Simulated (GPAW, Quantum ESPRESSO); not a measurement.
# Cl K-edge XANES of CdCl2 (R-3m), part 2 of 6

Do two independent programs agree on the Cl K edge of CdCl2 (R-3m)? The same cell and functional are run with XSpectra and with GPAW.

Quantum ESPRESSO 7.5 and GPAW 26.7.0; core-hole supercells, plane-wave PAW LDA.

So far. Step 2 (Ground state of the crystal (Quantum ESPRESSO)): The mesh shows a gap of 3.07 eV, so the hole is first treated in a charged cell, without the excited electron. Step 3 (Spectrum without a core hole, Cl atom 2 (Quantum …): Main maxima below 24 eV (height): 1.5 eV (2.05), 6.2 eV (1.91), 7.3 eV (1.93), 17.0 eV (1.35), 19.2 eV (1.23) and 22.2 eV (1.13). A K edge sees empty p states on the absorber.

The database entry behind the starting cell has ideal inner coordinates that were not refined, so it need not match the best structure at ambient conditions.

### Step 6. The atom with a core hole (Quantum ESPRESSO)

Level of this step: all-electron atom with a core hole and its PAW potential, LDA, scalar-relativistic (Quantum ESPRESSO).

The final state has one core electron fewer, so a PAW data set is made for an atom with that hole.

Cl.lda-nl-kjpaw-1sch.ld1.in reads:

```
&input
   title='Cl', zed=17., rel=1, iswitch=3, dft='PZ',
   config='1s1 2s2 2p6 3s2 3p6 3d-1'
/
&inputp
   file_pseudopw='Cl.lda-nl-kjpaw-1sch.UPF', author='',
   lpaw=.true.,
   pseudotype=3,
   lloc=2,
   which_augfun='PSQ',
   rmatch_augfun_nc=.true.,
   nlcc=.true.,
   new_core_ps=.true.,
   rcore=1.3,
   tm=.true.,
   zval=8,
   lgipaw_reconstruction=.true., use_paw_as_gipaw=.true.
/
5
3S  1  0  2.00  0.00  1.20  1.30  0.0
3S  1  0  0.00  6.20  1.20  1.30  0.0
3P  2  1  6.00  0.00  1.30  1.60  0.0
3P  2  1  0.00  3.20  1.30  1.60  0.0
3D  3  2  0.00  1.50  1.10  1.10  0.0
```

The run is started by

```sh
$ ld1.x < Cl.lda-nl-kjpaw-1sch.ld1.in > Cl.lda-nl-kjpaw-1sch.ld1.out
```

The log of the run:

```text
     [... banner and references ...]
PAW data will be used for GIPAW calculation
     --------------------------- All-electron run ----------------------------

     Cl
     scalar relativistic calculation

     atomic number is 17.00
     dft =PZ   lsd =0 sic =0 latt =0  beta=0.20 tr2=1.0E-14
     Exchange-correlation= PZ
                           (   1   1   0   0   0   0   0)
     mesh =1157 r(mesh) = 101.16842 a.u. xmin = -7.00 dx = 0.01250
     1 Ry =  13.60569312 eV, c = 137.03599908

     n l     nl                  e(Ry)          e(Ha)          e(eV)
     1 0     1S 1( 1.00)      -214.4565      -107.2282     -2917.8290
     2 0     2S 1( 2.00)       -20.9292       -10.4646      -284.7562
     2 1     2P 1( 6.00)       -16.9142        -8.4571      -230.1290
[...]
final scf error:  8.5E-15 reached in  36 iterations

     Etot =    -712.933733 Ry,    -356.466867 Ha,   -9699.957589 eV

     Ekin =     714.722891 Ry,     357.361445 Ha,    9724.300320 eV
     Encl =   -1743.980913 Ry,    -871.990456 Ha,  -23728.069109 eV
     Eh   =     361.619279 Ry,     180.809639 Ha,    4920.080937 eV
     Exc  =     -45.294990 Ry,     -22.647495 Ha,    -616.269738 eV

     normalization and overlap integrals

     s(1S/1S) =  1.000000  <r> =   0.0896  <r2> =    0.0108  r(max) =   0.0588
     s(1S/2S) = -0.001298
     s(1S/3S) = -0.000424
     s(2S/2S) =  1.000000  <r> =   0.4258  <r2> =    0.2151  r(max) =   0.3471
     s(2S/3S) = -0.000231
     s(2P/2P) =  1.000000  <r> =   0.3790  <r2> =    0.1784  r(max) =   0.2806
     s(2P/3P) = -0.000172
     s(3S/3S) =  1.000000  <r> =   1.4379  <r2> =    2.4127  r(max) =   1.1964
     s(3P/3P) =  1.000000  <r> =   1.6620  <r2> =    3.3377  r(max) =   1.2895

[...]
final scf error:  8.5E-15 reached in  36 iterations

     Etot =    -712.933733 Ry,    -356.466867 Ha,   -9699.957589 eV

     Ekin =     714.722891 Ry,     357.361445 Ha,    9724.300320 eV
     Encl =   -1743.980913 Ry,    -871.990456 Ha,  -23728.069109 eV
     Eh   =     361.619279 Ry,     180.809639 Ha,    4920.080937 eV
     Exc  =     -45.294990 Ry,     -22.647495 Ha,    -616.269738 eV

     normalization and overlap integrals

     s(1S/1S) =  1.000000  <r> =   0.0896  <r2> =    0.0108  r(max) =   0.0588
     s(1S/2S) = -0.001298
     s(1S/3S) = -0.000424
     s(2S/2S) =  1.000000  <r> =   0.4258  <r2> =    0.2151  r(max) =   0.3471
     s(2S/3S) = -0.000231
     s(2P/2P) =  1.000000  <r> =   0.3790  <r2> =    0.1784  r(max) =   0.2806
     s(2P/3P) = -0.000172
     s(3S/3S) =  1.000000  <r> =   1.4379  <r2> =    2.4127  r(max) =   1.1964
     s(3P/3P) =  1.000000  <r> =   1.6620  <r2> =    3.3377  r(max) =   1.2895

     ------------------------ End of All-electron run ------------------------

     ---------------------- Testing the pseudopotential ----------------------

     Cl
     scalar relativistic calculation

     atomic number is 17.00   valence charge is  8.00
     dft = SLA  PZ   NOGX NOGC   lsd =0 sic =0 latt =0  beta=0.20 tr2=1.0E-14
     mesh =1157 r(mesh) = 101.16842 xmin = -7.00 dx = 0.01250

     n l     nl             e AE (Ry)        e PS (Ry)    De AE-PS (Ry)
     1 0     3S   1( 2.00)       -1.70167       -1.70168        0.00002
     2 1     3P   1( 6.00)       -0.77163       -0.77164        0.00001

     eps = 8.3E-17  iter =  4

     Etot =    -712.933733 Ry,    -356.466867 Ha,   -9699.957589 eV
     Etotps =   -78.621494 Ry,     -39.310747 Ha,   -1069.699917 eV

     Ekin =      52.885453 Ry,      26.442727 Ha,     719.543245 eV
     Encl =    -122.473888 Ry,     -61.236944 Ha,   -1666.342138 eV
     Ehrt =      36.261926 Ry,      18.130963 Ha,     493.368632 eV
     Ecxc =     -45.294984 Ry,     -22.647492 Ha,    -616.269656 eV
     (Ecc =      -0.379933 Ry,      -0.189966 Ha,      -5.169246 eV)

     ---------------------- End of pseudopotential test ----------------------
```

The job ended after 0.67 s (1 MPI rank of Arm Neoverse V2, shared host; peak memory 0.12 GiB).

Removing the core electron and adding it to the valence shell costs the free atom 2820.4 eV.

### Step 7. Supercell with FCH, Cl atom 2 (Quantum ESPRESSO)

The holes are 7.3 Å apart. The excited electron is left out and a uniform background balances the charge.

scf.in reads:

```
&control
   calculation='scf', prefix='x', pseudo_dir='../pp', outdir='tmp', tprnfor=.true.
/
&system
   ibrav=0, nat=12, ntyp=3, nbnd=56
   ecutwfc=51, ecutrho=560
   occupations='fixed'
   tot_charge=1
/
&electrons
   conv_thr=1.2e-07, electron_maxstep=120
   mixing_beta=0.5
/
ATOMIC_SPECIES
Cd 1.0 Cd.lda-n-kjpaw.UPF
Cl0 1.0 Cl.lda-nl-kjpaw-1sch.UPF
Cl 1.0 Cl.lda-nl-kjpaw.UPF
CELL_PARAMETERS angstrom
  3.85000000 -2.22279854 5.82000000
  -3.85000000 -2.22279854 5.82000000
  0.00000000 -4.44559707 -5.82000000
ATOMIC_POSITIONS crystal
Cd   0.00000000 0.00000000 0.00000000
Cd   0.50000000 0.50000000 0.00000000
Cd   0.00000000 0.50000000 0.50000000
Cd   0.50000000 0.00000000 0.50000000
Cl0  0.75000000 0.75000000 0.25000000
Cl   0.25000000 0.25000000 0.25000000
Cl   0.75000000 0.25000000 0.75000000
Cl   0.25000000 0.75000000 0.75000000
Cl   0.25000000 0.25000000 0.75000000
Cl   0.75000000 0.75000000 0.75000000
Cl   0.25000000 0.75000000 0.25000000
Cl   0.75000000 0.25000000 0.25000000
K_POINTS automatic
3 3 3 0 0 0
```

The run is started by

```sh
$ OMP_NUM_THREADS=1 mpirun --oversubscribe --bind-to none -np 8 pw.x -nk 4 -in scf.in > scf.out
```

The log of the run:

```text
     [... banner and references ...]
[banner, memory and clock lines left out]
using ibrav=0 with symmetry is DISCOURAGED, use correct ibrav instead

     bravais-lattice index     =            0
     lattice parameter (alat)  =      13.8397  a.u.
     unit-cell volume          =    2016.6553 (a.u.)^3
     number of atoms/cell      =           12
     number of atomic types    =            3
     number of electrons       =       104.00
     number of Kohn-Sham states=           56
     kinetic-energy cutoff     =      51.0000  Ry
     charge density cutoff     =     560.0000  Ry
     scf convergence threshold =      1.2E-07
     mixing beta               =       0.5000
     number of iterations used =            8  plain     mixing
     Exchange-correlation= SLA  PZ   NOGX NOGC
                           (   1   1   0   0   0   0   0)

     celldm(1)=  13.839678  celldm(2)=   0.000000  celldm(3)=   0.000000
     celldm(4)=   0.000000  celldm(5)=   0.000000  celldm(6)=   0.000000

     crystal axes: (cart. coord. in units of alat)
               a(1) = (   0.525695  -0.303510   0.794687 )
               a(2) = (  -0.525695  -0.303510   0.794687 )
               a(3) = (   0.000000  -0.607020  -0.794687 )

     reciprocal axes: (cart. coord. in units 2 pi/alat)
               b(1) = (  0.951122 -0.549131  0.419453 )
               b(2) = ( -0.951122 -0.549131  0.419453 )
               b(3) = (  0.000000 -1.098261 -0.419453 )

     PseudoPot. #1 for Cd:     Pseudo is Projector augmented-wave + core cor, Zval = 12.0

     PseudoPot. #2 for Cl:     Pseudo is Projector augmented-wave + core cor, Zval =  8.0

[...]
iteration # 11     ecut=    51.00 Ry     beta= 0.50
     Davidson diagonalization with overlap
     ethr =  2.64E-10,  avg # of iterations =  7.3

     End of self-consistent calculation

          k = 0.0000-0.0000 0.0000 ( 12409 PWs)   bands (ev):

   -15.7578 -10.6561 -10.2058 -10.2058 -10.0907 -10.0907 -10.0668  -9.8056
    -4.3029  -4.3029  -4.1305  -3.6508  -3.6224  -3.6224  -3.6043  -3.6043
    -3.5689  -3.4941  -3.3765  -3.3765  -3.3269  -3.3269  -3.3064  -3.0441
    -3.0441  -3.0045  -2.9814  -2.9814  -2.6534  -2.6534  -2.5646  -0.4862
    -0.2684  -0.2684  -0.0107   0.4241   0.4241   0.6050   1.2701   1.5490
     1.5490   2.0184   2.0184   2.2680   2.6461   2.6461   2.8232   2.8232
     2.8314   2.9700   2.9700   2.9993   5.6252   6.7232   6.7232   7.0688

     [... bands of 5 further k-points ...]

     highest occupied, lowest unoccupied level (ev):     2.9993    5.6252

!    total energy              =   -2102.91829972 Ry
     total all-electron energy =    -51874.106729 Ry
     estimated scf accuracy    <       0.00000003 Ry

     The total energy is the sum of the following terms:
     one-electron contribution =    -227.56218433 Ry
     hartree contribution      =     186.91712528 Ry
     xc contribution           =    -144.91019134 Ry
     ewald contribution        =    -449.33227458 Ry
     one-center paw contrib.   =   -1468.03077475 Ry

     convergence has been achieved in  11 iterations

     Forces acting on atoms (cartesian axes, Ry/au):

     atom    1 type  1   force =    -0.00000000   -0.00000000    0.00477556
     atom    2 type  1   force =     0.00000000    0.05513987   -0.03554028
     atom    3 type  1   force =     0.04775253   -0.02756994   -0.03554028
[...]
atom   11 type  3   force =     0.01086097   -0.00627058    0.02817590
     atom   12 type  3   force =    -0.01086097   -0.00627058    0.02817590

     Total force =     0.139439     Total SCF correction =     0.000438

     XML data file, charge density, pseudopotentials, collected wavefunctions
```

Wall time 26 s (8 MPI ranks); peak memory 0.38 GiB.

Energy with the hole: -705783.177 eV, cores included.

(Continued in part 3 of 6.)

[Banner, clock and machine lines of the logs are left out without a mark of their own.]

[Logs are printed without paths, hosts, clocks, repeated set-up lines and the standing remarks that a program may print on its own settings, such as how far it seeks lower states.]

[Hosts, paths, dates, database ids (printed as entryN), source tags and the programs' standing remarks are cut or masked in the printed files.]

[Lists of maxima count a maximum above −3 eV only where it reaches 4 % of the highest in the window and stands out from its surroundings by 2 % of it (1.5 % where it reaches 55 %); shoulders and weaker maxima are passed over, and of the rest the first, up to two pre-edge ones and the few strongest are named.]
